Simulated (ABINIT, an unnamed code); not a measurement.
# AlN (P6_3mc): response to strain, field and displacements, part 3 of 4

Wanted: the second derivatives of the energy of AlN (P6_3mc) by strain, field and displacement.

ABINIT 10.8.3; DFT LDA, scalar-relativistic, plane waves, PseudoDojo norm-conserving pseudopotentials.

So far. Step 5 (Linear response at Γ): The acoustic modes at Γ come out as far as 0.4 cm⁻¹ from zero, where they should vanish, a small numerical error; the Born charges miss their sum rule by 0.0014 e, which is good. Step 6 (Modes with the sum rule): The rule moves no optical mode by more than 0.1 cm⁻¹.

The database entry behind the starting cell differs from later determinations by our own check (inner coordinate u about 0.002 short), so it need not match the best structure at ambient conditions.

## (8) The same in the unnamed code

A second program on the same cell, potentials, cutoff and meshes tests the implementation of the phonon response, not its convergence. Its field response is summed in its own way.

This step: DFT LDA, scalar-relativistic, plane waves, PseudoDojo norm-conserving pseudopotentials (unnamed code).

input.yaml reads:

```yaml
crystal:
  lattice:
    - [3.0822293359, 0.0, 0.0]
    - [-1.541114668, 2.6692889052, 0.0]
    - [0.0, 0.0, 4.933698791]
  atoms:
    - { symbol: Al, position: [0.3333333333, 0.6666666667, -0.0009779783] }
    - { symbol: Al, position: [0.6666666667, 0.3333333333, 0.4990220217] }
    - { symbol: "N", position: [0.3333333333, 0.6666666667, 0.3809779783] }
    - { symbol: "N", position: [0.6666666667, 0.3333333333, 0.8809779783] }
kpoints:
  mp_grid: { grid: [9, 9, 4] }
hamiltonian:
  xc: lda
  pseudopotentials: { kind: nc, accuracy: standard }
scf:
  occupations: { method: fixed }
output:
  eigenvalues: true
basis:
  ecutwfc: 979.61
phonons:
  method: dfpt
  dielectric: true
  rigid_motions: translations
```

Command:

```
dft run input.yaml --threads 8 --pin off --max-ram 16384MiB --backend cpu --events-out ev --progress --plain --runs-dir out
```

Output:

```text
Warning: basis.ecutwfc = 979.61 eV is below the records' recommended 1142.878222 eV, and the density's cutoff is lower with it unless basis.ecutrho_ratio is high enough to keep the records' density cutoff: compare with a run at a higher cutoff
Engine: dft, aarch64-unknown-linux-gnu
Pseudopotentials: kind: nc
Pseudopotential: Al, nc, valence charge 3, recommended cutoff 598.650497 eV (normal), Al.nc.paw (PseudoDojo's, or run here from an input of PseudoDojo's; its table is named by hamiltonian.pseudopotentials.accuracy)
Pseudopotential: N, nc, valence charge 5, recommended cutoff 1142.878222 eV (normal), N.nc.paw (PseudoDojo's, or run here from an input of PseudoDojo's; its table is named by hamiltonian.pseudopotentials.accuracy)
Functional definition: SPW92
  exchange = slater_x
  correlation = pw_c
Crystal: 4 atoms, lattice volume = 40.591 Å³
Basis set: ecut = 979.61 eV, 2827 PW (Γ), exchange–correlation on 64×64×108 points (8 copies of the dense FFT grid, shifted against one another)
Bands: 12, of which v1, the nominal top of the filled ones, is band 8 counted from 1 (7 counted from 0)
Symmetry: 12 space group operations
k-points: 95 of 324 (irreducible under 2 space group operations, time reversal used)
Non-local potential: Al, projectors of the file, l = 0: 2, l = 1: 2, l = 2: 2
Non-local potential: N, projectors of the file, l = 0: 2, l = 1: 2
Initial density: superposition of atomic densities (chi_scale 0.1, normalization cell, long waves kept (reshape's long-wave potential 0.00 eV rms))
Initial wavefunctions: pseudopotential atomic-orbital guess
Functional: x = slater, c = lda
SCF iter   1: F=—  HF=-702.197275 eV  |F-HF|=—  |Δ(HF+E_count)|=         —  Δρ=1.49e-1  dr2=1.05e1  ethr=3.10e-3  ⟨swp⟩=5.0  Hψ=6532  notcnv=0  defer=183
preconditioner: auto → none  [insulator: Δε(μ)=5.938 eV  Ē_g=14.513 eV  n_scr=2 (ndim 8)  ℏωp=23.3 eV  f_vac=0.000  ε∞_Penn≈3.6]
SCF iter   2: F=—  HF=-699.398008 eV  |F-HF|=—  |Δ(HF+E_count)|=    2.80e0  Δρ=7.58e-2  dr2=1.37e0  ethr=3.10e-3  ⟨swp⟩=4.7  Hψ=4035  notcnv=0  defer=188
SCF iter   3: F=—  HF=-699.003590 eV  |F-HF|=—  |Δ(HF+E_count)|=   3.94e-1  Δρ=2.14e-2  dr2=9.37e-2  ethr=3.10e-3  ⟨swp⟩=2.4  Hψ=2759  notcnv=0  defer=188
SCF iter   4: F=—  HF=-698.980985 eV  |F-HF|=—  |Δ(HF+E_count)|=   2.26e-2  Δρ=1.32e-3  dr2=2.23e-4  ethr=5.86e-4  ⟨swp⟩=2.0  Hψ=1338  notcnv=0  defer=190
SCF iter   5: F=—  HF=-698.980885 eV  |F-HF|=—  |Δ(HF+E_count)|=   9.99e-5  Δρ=1.63e-4  dr2=4.98e-6  ethr=1.39e-6  ⟨swp⟩=2.0  Hψ=1910  notcnv=0  defer=190
SCF iter   6: F=—  HF=-698.980884 eV  |F-HF|=—  |Δ(HF+E_count)|=   1.56e-6  Δρ=1.44e-5  dr2=3.40e-8  ethr=3.11e-8  ⟨swp⟩=2.3  Hψ=1697  notcnv=0  defer=76
SCF iter   7: F=—  HF=-698.980883 eV  |F-HF|=—  |Δ(HF+E_count)|=   1.74e-7  Δρ=1.35e-6  dr2=4.45e-10  ethr=2.12e-10  ⟨swp⟩=2.5  Hψ=1919  notcnv=0
SCF iter   8: F=-698.980883 eV  HF=-698.980883 eV  |F-HF|=1.82e-12  |Δ(HF+E_count)|=  9.83e-11  Δρ=2.29e-7  dr2=7.41e-12  ethr=1.00e-12  ⟨swp⟩=8.9  Hψ=8663  notcnv=0
SCF 1 converged in 8 iterations: F = -698.980883 eV  dr2 = 7.41e-12
NSCF: frozen V_eff on 4 k-points
DFPT response loops at Γ: preconditioner auto → none (the input reference at scf.mixing.eps_inf says where Resta's filter doesn't serve); β = 0.50; Broyden in place of MSR1
── the response to a field inside a basis, on 10×10×4 k-points: an SCF that follows is theirs, and a resumed run solves both again ──
Bands: 9, of which v1, the nominal top of the filled ones, is band 8 counted from 1 (7 counted from 0)
k-points: 60 of 400 (irreducible under 4 space group operations, time reversal used)
Initial density: handed on by an earlier stage of this run
Initial wavefunctions: pseudopotential atomic-orbital guess (no wavefunctions were taken with the density)
Eigensolver: Dense (60 Hₖ)
SCF iter   1: F=—  HF=-698.981126 eV  |F-HF|=—  |Δ(HF+E_count)|=         —  Δρ=3.19e-4  dr2=4.85e-6  ethr=1.00e-1
preconditioner: auto → none  [insulator: Δε(μ)=5.104 eV  Ē_g=11.250 eV  n_scr=2 (ndim 8)  ℏωp=23.3 eV  f_vac=0.000  ε∞_Penn≈5.3]
SCF iter   2: F=—  HF=-698.981127 eV  |F-HF|=—  |Δ(HF+E_count)|=   1.29e-6  Δρ=1.59e-4  dr2=1.06e-6  ethr=3.03e-8
SCF iter   3: F=—  HF=-698.981128 eV  |F-HF|=—  |Δ(HF+E_count)|=   4.47e-7  Δρ=7.39e-5  dr2=1.89e-7  ethr=6.64e-9
SCF iter   4: F=-698.981128 eV  HF=-698.981128 eV  |F-HF|=6.47e-11  |Δ(HF+E_count)|=   1.45e-7  Δρ=2.66e-6  dr2=4.32e-10  ethr=1.18e-9
SCF 1 converged in 4 iterations: F = -698.981128 eV  dr2 = 4.32e-10
DFPT response loops at Γ: mixed as the last ones told, above
WARN: field response: ε∞ stands inside a basis, on 10×10×4 points; the force constants stand on the 9×9×4 k-mesh, whose period is 12.96 times the interband length at k = (0.0000, 0.0000, 0.0000), direct gap 4.491 eV, under 14: take them and everything formed from them as unconverged, and compare with a denser kpoints.mp_grid
SCF converged after 8 iterations
Free energy (F): -698.980883 eV
Harris-Foulkes:  -698.980883 eV  (|F-HF|=1.82e-12)
Internal energy: -698.980883 eV  (E = F + TS)
E sigma→0 (E₀):  -698.980883 eV
Fermi energy:    7.135329 eV
--- Per-component energies (eV) ---
  E_band       = 29.778963
  E_kinetic    = 449.459032
  E_local      = -430.984455  (includes V_loc(G=0)·N_el)
  E_nonlocal   = -39.099867
  E_hartree    = 151.306532
  E_xc         = -232.162951
  E_vxc        = -252.208783  (∫ρ·V_xc dr)
  E_ewald      = -597.499174
  E_smearing   = -0.000000  (= −TS)
  E_closure    = 0.000000  (closes the sum)
  Σ components = -698.980883   (vs F -698.980883, Δ=0.00e0)
--- Band table (eV; the first three rows and the last of 95) ---
  k-point 0: bands = [... 4 lower, 6.2425, 6.9072, 6.9072, 7.1353, 11.6259, 13.9353, 17.8357, 18.3150]
  k-point 1: bands = [... 4 lower, 6.3351, 6.3351, 6.8050, 6.8050, 12.5480, 14.0708, 17.4919, 18.2847]
  k-point 2: bands = [... 4 lower, 6.5651, 6.5651, 6.5651, 6.5651, 13.8053, 13.8053, 17.5162, 17.5162]
  k-point 94: bands = [... 4 lower, 4.4839, 4.4839, 6.0216, 6.0216, 13.7223, 13.7223, 16.5186, 16.5186]
--- Phonons (Γ-DFPT): 4 representative perturbations + reference, on 95 of 324 k-points (Σ response iterations 12) ---
  k mesh reduced under 2 symmetry operations, with k and −k counted as one. Each operation leaves every solved perturbation unchanged. A smaller set is not considered because the run solves the response to a homogeneous field
  ASR residual: 1.354e-4 → 0.000e0 eV/Å²; symmetrization residual: 1.513e-6 eV/Å²
  ASR residual per site (eV/Å²): 2.80e-5 2.80e-5 1.35e-4 1.35e-4
  Γ frequencies (cm⁻¹): 0.00 0.00 0.00 241.60 241.60 554.47 624.68 672.32 672.32 682.92 682.92 735.85
  ε∞ (high-frequency dielectric tensor):
        4.347540    -0.000000    -0.000000
       -0.000000     4.347540     0.000000
       -0.000000     0.000000     4.565631
  ε⁰ (static dielectric tensor: ions relaxed, cell fixed):
        7.894682    -0.000000    -0.000000
       -0.000000     7.894682     0.000000
       -0.000000     0.000000     9.373058
  ε⁰ − ε∞ (ionic part):
        3.547142    -0.000000    -0.000000
       -0.000000     3.547142     0.000000
       -0.000000     0.000000     4.807427
  softest optical mode at Γ: 241.60 cm⁻¹; the repairs (sum rule, projections) moved no ω² at Γ by more than (1.73 cm⁻¹)²
  Born effective charges Z* (e; rows j = field, columns β = displacement):
    site 0:
         2.50827    0.00000   -0.00000
        -0.00000    2.50827    0.00000
        -0.00000    0.00000    2.67105
    site 1:
         2.50827    0.00000   -0.00000
        -0.00000    2.50827    0.00000
        -0.00000    0.00000    2.67105
    site 2:
        -2.50827   -0.00000    0.00000
        -0.00000   -2.50827   -0.00000
         0.00000   -0.00000   -2.67105
    site 3:
        -2.50827    0.00000    0.00000
         0.00000   -2.50827   -0.00000
         0.00000   -0.00000   -2.67105
  Z* charge neutrality: 2.230e-3 e pre-enforcement
  solved inside a basis spanned on kpoints, on 10×10×4 k-points, its susceptibility summed on 12×12×6: ε∞ is read to err by 1.3e-2, Z* by 1.2e-2 e (field_mesh: kpoints solves on kpoints); Z* is corrected for what the basis lacks
  optical modes at Γ without the LO–TO term, one row a degenerate level:
      ω (cm⁻¹)  modes    IR ((D/Å)²/amu)
        241.60      2             0.0000
        554.47      1             0.0000
        624.68      1            35.7031
        672.32      2             0.0000
        682.92      2            62.9682
        735.85      1             0.0000
  optical modes at Γ + LO–TO along q̂ = [1.0000, 0.0000, 0.0000]:
      ω (cm⁻¹)  modes    IR ((D/Å)²/amu)
        241.60      2             0.0000
        554.47      1             0.0000
        624.68      1            35.7031
        672.32      2             0.0000
        682.92      1            31.4841
        735.85      1             0.0000
        920.27      1            31.4841
  optical modes at Γ + LO–TO along q̂ = [0.0000, 1.0000, 0.0000]:
      ω (cm⁻¹)  modes    IR ((D/Å)²/amu)
        241.60      2             0.0000
        554.47      1             0.0000
        624.68      1            35.7031
        672.32      2             0.0000
        682.92      1            31.4841
        735.85      1             0.0000
        920.27      1            31.4841
  optical modes at Γ + LO–TO along q̂ = [0.0000, 0.0000, 1.0000]:
      ω (cm⁻¹)  modes    IR ((D/Å)²/amu)
        241.60      2             0.0000
        554.47      1             0.0000
        672.32      2             0.0000
        682.92      2            62.9682
        735.85      1             0.0000
        895.06      1            35.7031
```

Elapsed: 79 s, on 8 threads of Arm Neoverse V1, shared host; peak memory 0.92 GiB.

This step gave:

```
gap on the k-mesh                                : 4.491 eV
sum-rule residual before enforcement             : 1.35e-4 eV/Å²
miss of the charge sum rule                      : 0.002230 e
estimated error of the dielectric tensor         : 0.01283
estimated error of the Born charges              : 0.01159 e
mean high-frequency dielectric constant          : 4.420
largest Born charge in size (third of the trace) : 2.563 e
mean static dielectric constant                  : 8.387
highest mode moved by the LO-TO term             : 920.3 cm⁻¹
```

Transverse modes. Infrared lines, with heights relative to the strongest:

```csv
position (cm⁻¹),label,"IR intensity ((D/Å)²/amu), degenerate modes summed, relative"
242,E2,0.0
554,B1,0.0
625,A1,57
672,E2,0.0
683,E1,100
736,B1,0.0
```

The log warns that the force constants on this k mesh are to be taken as unconverged.

## (9) Side by side: ABINIT PseudoDojo and the unnamed code, PseudoDojo

Numbers from this step:

* root-mean-square difference: 0.03 cm⁻¹
* largest difference: 0.06 cm⁻¹

Frequencies side by side, by row:

```csv
q (reciprocal lattice),mode,ABINIT PseudoDojo (cm⁻¹),"unnamed code, PseudoDojo (cm⁻¹)"
0 0 0,1,0,0
0 0 0,2,0,0
0 0 0,3,0,0
0 0 0,4,241.6,241.6
0 0 0,5,241.6,241.6
0 0 0,6,554.5,554.5
0 0 0,7,624.6,624.7
0 0 0,8,672.3,672.3
0 0 0,9,672.3,672.3
0 0 0,10,682.9,682.9
0 0 0,11,682.9,682.9
0 0 0,12,735.9,735.9
```

The two runs side by side. Further quantities:

```csv
quantity,ABINIT PseudoDojo,"unnamed code, PseudoDojo"
mean ε∞,4.422,4.42
"largest Born charge in size (e; the first before, the second after the charge sum rule)",2.562,2.563
```

At the zone centre the largest difference (acoustic modes at Γ apart) is 0.008 % of the highest mode.

(Continued in part 4 of 4.)

[Host names and launcher messages were left out of these logs when they were recorded.]

[Logs are printed without paths, hosts, clocks, repeated set-up lines and the standing remarks that a program may print on its own settings, such as how far it seeks lower states.]

[Hosts, paths, dates, database ids (printed as entryN), source tags and the programs' standing remarks are cut or masked in the printed files.]
